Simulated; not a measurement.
# Mo_B in BP (F-43m), charge −1, part 2 of 2

Aim: the structure, spin and electronic states of Mo_B in BP (F-43m) with charge −1. The model is a cell of 54 host atoms with 1 B taken out and 1 Mo put in.

Plane-wave PAW DFT, r2SCAN; relaxation and single points of a defect supercell at fixed charge in a uniform background.

So far: The structure; Relaxation, r2SCAN.

**3. Single point on the relaxed structure**

Level of this step: plane-wave PAW DFT, r2SCAN; single point of a charged defect supercell on the structure relaxed with r2SCAN; PAW set soft_1.

This run also reports how far each state near the gap is spread, and the spin density at the nuclei.

Input file qm1_M2.point/input.yaml:

```yaml
crystal:
  checkpoint: "../qm1_M2.relax.run"
  host: checkpoint
total_charge: -1
basis:
  ecutwfc: 500
  xc_grid: 2
hamiltonian:
  xc: r2scan
  pseudopotentials: { kind: paw, paw: { folder: soft_1 } }
kpoints:
  mp_grid: { grid: [2, 2, 2], shift: [0.5, 0.5, 0.5] }
magnetization:
  spin_polarized: true
  initial_magnetization: 2
  spin_locking: { lock_magnetization: hard }
scf:
  occupations: { method: fixed }
  max_iter: 100
output:
  forces: true
  eigenvalues: true
  charged_corrections:
    epsilon: 9.31
    static_epsilon: 9.42
    defect_position: [0.666667, 0.333333, 0.666667]
  eigenstates: { localisation: true }
  populations: true
  efg: {}
checkpoint:
  read: "../qm1_M2.relax.run"
  write: "../qm1_M2.point.run"
  compress: false
  write_wavefunctions: false
  write_every: 100000
```

Launch:

```console
$ dft run input.yaml --threads 4 --pin off --max-ram 7536MiB --backend cpu --events-out ev --progress --plain --runs-dir out
```

Numbers of over 12 decimals in the logs are rounded to 6 here.

What it wrote:

```text
[...]
crystal.checkpoint: the structure is that of <dir>, a `relax` run, at its step 5: its result, under r2scan at a charge of -1 e; 54 atoms read, 1 with a starting moment; crystal.structure_sha256 for this input is
Mo: output.efg is read without spin–orbit coupling, which moves field gradients at and beside such atoms by some per cent and up to a factor of two; PAW files take it under magnetization.noncollinear and magnetization.spin_orbit
[...]
Crystal: 54 atoms, lattice volume = 630.129 Å³
Basis set: ecut = 500 eV, 16049 PW (Γ), exchange–correlation on 144×144×144 points (8 copies of the dense FFT grid, shifted against one another)
Bands: 169, of which v1, the nominal top of the filled ones, is band 114 counted from 1 (113 counted from 0)
Symmetry: 1 space group operations
[...]
k-points: 4 of 8 (time reversal used)
[...]
Stability of the state it starts from, as read at its close in the collinear treatment: not read, because the mixer in use, unlike msr1, does not test its closes by its own steps (another_mixer); its run was given moments
Starting moments: Σ|m| = 2 μB on 1 of 54 sites; this step starts from the density that it was given
[...]
SCF iter   1: F=—  HF=-29545.110879 eV  |F-HF|=—  |Δ(HF+E_count)|=         —  Δρ=1.66e-6 (↑1.66e-6 ↓1.61e-6)  dr2=4.43e-8  dr2_τ=4.51e-10  dr2_m=1.34e-10  M=2.000 μB ∫|m|=2.106 μB  β_m=1.20  ethr=6.15e-11  ⟨swp⟩=3.0  Hψ=3176  notcnv=0
[...]
SCF iter   2: F=-29545.110879 eV  HF=-29545.110879 eV  |F-HF|=1.45e-8  |Δ(HF+E_count)|=   1.07e-8  Δρ=1.24e-6 (↑1.24e-6 ↓1.20e-6)  dr2=2.50e-8  dr2_τ=2.49e-10  dr2_m=3.04e-11  M=2.000 μB ∫|m|=2.106 μB  ethr=1.94e-11  ⟨swp⟩=3.0  Hψ=3191  notcnv=0
SCF 1 converged in 2 iterations: F = -29545.110879 eV  dr2 = 2.50e-8
[...]
this state was not tested for a lower state beside it, because the mixer in use, unlike msr1, does not test its closes by its own steps (another_mixer; see scf.mixing.algorithm and scf.lower_state_search)
SCF converged after 2 iterations
Magnetization: 2.0000 μB (115.0000 up, 113.0000 down)
Absolute magnetization: 2.1088 μB (∫|ρ↑−ρ↓|, with the PAW one-centre terms)
[...]
Per-site moments (μB) at R_I (Å): [(0.00153064, 0.809440), (0.013417, 0.796323), (0.00243142, 0.809039), [... 51 left out ...]
Free energy (F): -29545.110879 eV
[...]
Internal energy: -29545.110879 eV  (E = F + TS)
E sigma→0 (E₀):  -29545.110879 eV
Fermi energy:    10.998454 (↑ 11.412019, ↓ 10.584888) eV
[...]
--- Forces (eV/Å), atoms counted from 1 ---
  atom   1  B      0.00258785    -0.00059233    -0.00129709
  atom   2  P      0.00068648     0.00038071     0.00279043
  [... 2 atoms left out ...]
  atom   5  B      0.00502519    -0.00582717     0.00136761
  [... 3 atoms left out ...]
  atom   9  B     -0.00182996    -0.00046229     0.00180633
  [... 12 atoms left out ...]
  atom  22  P      0.00767552     0.01023564     0.00048176
  [... 1 atom left out ...]
  atom  24  P     -0.01182912     0.00147181    -0.00615821
  [... 3 atoms left out ...]
  atom  28  P      0.01495136    -0.00667530     0.01069512
  [... 11 atoms left out ...]
  atom  40  P     -0.01290819     0.01314266    -0.00759671
  atom  41  B     -0.00041813    -0.00451919    -0.00327672
  [... 3 atoms left out ...]
  atom  45  B     -0.00294952    -0.00447370    -0.00454752
  [... 1 atom left out ...]
  atom  47  Mo     0.00758100    -0.01297138     0.01998639
  [... 5 atoms left out ...]
  atom  53  B     -0.00342097     0.00319170    -0.00331938
  [... 1 atom left out ...]
  max |Σ_I F_I| component: 3.67e-3 eV/Å
--- PAW observables at the nuclei: V_zz in 10²¹ V/m², potentials from the cell's mean, atoms counted from 1 ---
  [... 8 lines on atoms farther from the defect left out ...]
  atom   5  B  V_zz =    -0.127988   η = 0.5458   by run symmetry: allowed
            electrostatic potential = -326.446612 V   contact ρ = 485.198029 e/Å³   contact ρ_s (e/Å³): all electrons +0.104995, valence +0.110536
  [... 6 lines on atoms farther from the defect left out ...]
  atom   9  B  V_zz =    -0.130343   η = 0.5456   by run symmetry: allowed
[...]
atom  22  P  V_zz =    -5.298927   η = 0.0107   by run symmetry: allowed
[...]
atom  24  P  V_zz =    -6.008859   η = 0.0535   by run symmetry: allowed
[...]
atom  28  P  V_zz =    -5.952523   η = 0.0628   by run symmetry: allowed
[...]
atom  40  P  V_zz =    -5.967229   η = 0.0323   by run symmetry: allowed
[...]
atom  41  B  V_zz =    -0.088897   η = 0.4309   by run symmetry: allowed
[...]
atom  45  B  V_zz =    -0.093647   η = 0.4107   by run symmetry: allowed
[...]
atom  47  Mo V_zz =    -4.534899   η = 0.4284   by run symmetry: allowed
[...]
atom  53  B  V_zz =    -0.114468   η = 0.1568   by run symmetry: allowed
[...]
--- Charged-cell corrections in eV (Makov–Payne, q = -1.000 e, ε = 9.310 of the electrons, 9.420 with the ions) ---
[...]
E_corr1          = +0.260537  (monopole, q²α_M/2εL)
  F Makov-Payne    = n/a  (the rows are of the electrons' constant alone; dft place-levels tells what screens the charge)
[...]
--- Band table (eV; the first three rows and the last of 8) ---
[...]
[... further k-points left out ...]
--- Löwdin populations: 54 sites ---
  site symbol       q [e]    m [muB]
     0      B      3.6471     0.0054
     1      P      4.2852     0.0330
  [... 2 atoms left out ...]
     4      B      3.6766     0.0370
  [... 3 atoms left out ...]
     8      B      3.6766     0.0368
  [... 12 atoms left out ...]
    21      P      4.4273    -0.0099
  [... 1 atom left out ...]
    23      P      4.4479     0.0079
  [... 3 atoms left out ...]
    27      P      4.4475     0.0051
  [... 11 atoms left out ...]
    39      P      4.4468     0.0074
    40      B      3.6756     0.0370
  [... 3 atoms left out ...]
    44      B      3.6761     0.0363
  [... 1 atom left out ...]
    46     Mo     14.0036     1.1323
  [... 5 atoms left out ...]
    52      B      3.6784     0.0378
  [... 1 atom left out ...]
  spilling = 0.008991 (of n_electrons = 228.000000)
```

Elapsed: 63 s, on 4 threads of Arm Neoverse V1, shared host; peak memory 3.1 GiB.

States next to the filling edge at the first k-point, on the run's own zero (eigenstates.tsv). The participation number counts the atoms that a state is spread over, of 54; bands count from 0.

```csv
spin,band,energy (eV),occupation,participation,largest share on,share
down,107,8.497,1.00,31.3,Mo47,0.11
down,108,8.534,1.00,28.8,Mo47,0.12
down,109,8.645,1.00,30.6,Mo47,0.11
down,110,9.220,1.00,48.7,Mo47,0.05
down,111,9.236,1.00,48.2,Mo47,0.06
down,112,10.351,1.00,3.8,Mo47,0.50
down,113,10.558,0.00,4.2,Mo47,0.47
down,114,11.488,0.00,49.1,P22,0.04
down,115,11.594,0.00,48.1,Mo47,0.04
down,116,11.604,0.00,47.4,Mo47,0.04
down,117,11.794,0.00,40.9,Mo47,0.05
up,109,8.563,1.00,40.4,Mo47,0.09
up,110,9.171,1.00,46.0,Mo47,0.06
up,111,9.176,1.00,48.5,Mo47,0.04
up,112,9.408,1.00,3.6,Mo47,0.51
up,113,9.690,1.00,3.3,Mo47,0.54
up,114,11.412,1.00,46.2,P22,0.05
up,115,11.531,0.00,48.9,P50,0.03
up,116,11.540,0.00,48.8,P54,0.03
up,117,11.740,0.00,39.9,Mo47,0.06
up,118,11.774,0.00,44.9,P42,0.03
up,119,11.779,0.00,44.9,P30,0.03
```

Under r2SCAN at the first k-point of a 2×2×2 shifted mesh, the highest filled state is spin up, spread over 46 of 54 atoms, and the lowest empty one, 0.85 eV below it, is spin down, spread over 4 of 54 atoms.

Valence electrons by atom (Löwdin), nearest atoms first, with the excess over far atoms of the same element, which can also hold differences between inequivalent host sites (the log counts sites from 0):

```csv
atom,distance from the centre (Å),electrons,excess
Mo47,0.03,14.004,-
P22,2.20,4.427,0.129
P40,2.21,4.447,0.149
P28,2.22,4.447,0.149
P24,2.24,4.448,0.150
B9,3.24,3.677,0.027
B5,3.24,3.677,0.027
B45,3.24,3.676,0.026
```

The largest moments in the atoms' spheres: Mo47 0.62, B41 0.02, B45 0.02, B35 0.02, B5 0.02, B25 0.02 μB.

Contact couplings A = (2/3) μ0 ge μB gN μN ρs / (2S h), for each element's most abundant magnetic isotope:

```csv
atom,isotope,distance from the centre (Å),contact spin density (e/Å³),A (MHz)
P2,31P,4.93,0.690,92.6
P16,31P,4.93,0.673,90.3
P32,31P,4.94,0.633,85.0
P48,31P,5.89,0.309,41.5
P20,31P,4.94,0.301,40.3
P34,31P,4.94,0.294,39.5
P14,31P,5.88,0.290,38.9
P4,31P,4.94,0.233,31.2
P28,31P,2.22,-0.176,-23.6
P24,31P,2.24,-0.162,-21.7
```

From the caveats of place-levels on the r2SCAN run of this state at a 2×2×2 shifted mesh, each cut to its opening words:

- charge −1 (2 μB): it parts from the run at its places by a charge that spreads by about 2.1 Å along one vector (1.4 Å or more is wide), by its potential at epsilon 9.31, taken [...]
- charge −1 (2 μB): its alignment with the host at atomic sites is doubtful: the mean over the far sites moves by +0.0770 eV from their farther parts to their nearer, more than [...]
- charge −1 (2 μB): its moments are held at its close (magnetization.spin_locking), by a field of 0.427 eV a Bohr magneton, and its energy and levels are of the state that this [...]
- charge −1 (2 μB): filled levels lie above empty ones at the fixed electron count
- charge −1 (2 μB): flagged: stability check not made

**4. Results**

```json
{
  "charge": "−1",
  "total moment": "2.00 μB, locked in the input",
  "energy over the lowest state of this charge, uncorrected": "0.69 eV",
  "energy gained in the first finished relaxation of this state as set up": "5.95 eV, from the randomly displaced start",
  "largest displacement from the ideal sites": "0.27 Å",
  "neighbours of Mo47": "P 2.22, P 2.22, P 2.22, P 2.22, B 3.23, B 3.24, B 3.24, B 3.24, B 3.24, B 3.24, B 3.25, B 3.25, B 3.26, B 3.26 Å",
  "move of Mo47 off its site": "0.02 Å",
  "highest filled state at the first k-point": "spin up, spread over 46 of 54 atoms",
  "lowest empty state at the first k-point": "0.85 eV below it, spin down, spread over 4 of 54 atoms"
}
```

**Reading.** At charge −1 the cell relaxes by 5.95 eV from its start (a figure that depends in part on that start) in its first finished relaxation; after the last one (r2SCAN) atoms stand up to 0.27 Å from the ideal sites; at the first k-point the highest filled state is spread over 46 of 54 atoms and the lowest empty one lies 0.85 eV below it. place-levels (r2SCAN) holds charge −1 at 0 μB (lowest), 2 μB (0.63 eV over the lowest) and 4 μB (1.31 eV over the lowest), and puts (0/−1) at 1.23 eV above the valence top, with a gap of 1.41 eV. Another run of this charge, with another spin or start, lies 0.69 eV lower under r2SCAN at a 2×2×2 shifted mesh, so this is not the ground state. The energy fell by 5.947 eV from the randomly displaced start; against the sites as typed, P24 ends farthest off, by 0.27 Å, once the mean shift is taken out. Keep in mind: r2SCAN makes the gap too small and tends to spread out bound carriers.

[Logs are printed without paths, hosts, clocks, repeated set-up lines and the standing remarks that a program may print on its own settings, such as how far it seeks lower states.]

[Hosts, paths, dates, database ids (printed as entryN), source tags and the programs' standing remarks are cut or masked in the printed files.]

[A defect's name tells the site on which it was built; relaxed atoms can leave that site.]

[For some hosts the program warned that the k-mesh of the response run may be too coarse for force constants and the static dielectric constant; such warnings are not shown here.]
